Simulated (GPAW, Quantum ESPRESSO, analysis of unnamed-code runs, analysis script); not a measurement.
# Calculated records

**AlP (F-43m):Be_Al, transition levels from a 54-atom cell (GPAW)**

The cell holds 54 atoms: 26 Al, 27 P and 1 Be. Cell: a = 11.598 Å, b = 11.598 Å, c = 11.598 Å, α = 60.0°, β = 60.0°, γ = 60.0°. It derives from AlP (space group F-43m). Nearest the centre at fractional (0.333, 0.667, 0.667): Be35 at 0.02 Å, P36 at 2.20 Å, P34 at 2.22 Å, P18 at 2.23 Å, P30 at 2.24 Å, Al31 at 3.81 Å, Al23 at 3.81 Å, Al17 at 3.82 Å.

| Property | Result |
| --- | --- |
| method | GPAW plane-wave PAW DFT, PBEsol; relaxation of all atoms of a defect supercell (and 4 further levels or steps) |
| program | GPAW 26.7.0 and analysis script |
| settings of one run | k points one point (1/4, 1/4, 1/4), mode pw, nbands 116, convergence density: 1e-05, forces: 0.001, cutoff 550 eV, ecut scale 550, cell from relaxed with Quantum ESPRESSO at this level in an earlier run |
| cost | 4 runs, 12 min in all on 8 MPI ranks of AMD EPYC 9B45 (Zen 5), shared host (the runs of this entry) |
| notes | Limits: PBEsol makes the gap too small and tends to spread out bound carriers; force components of up to 0.16 eV/Å remain in a run at the final settings. |
| gap of the host | 1.45 eV |
| formation energy at charge minus 1, Fermi level at the valence top, the exchanged atoms from their elements | 1.70 eV |

With GPAW, Be_Al has (0/−1) at 0.08 eV from the valence top, in doubt (see the remarks), in a gap of 1.45 eV (charges −1 to 0 were run). The largest correction, 0.218 eV at charge −1, is 0.186 eV from the point charge and 0.032 eV from the shift.

[Hosts, paths, dates, database ids (printed as entryN), source tags and the programs' standing remarks are cut or masked in the printed files.]

[This study's Quantum ESPRESSO runs used version 7.5.]
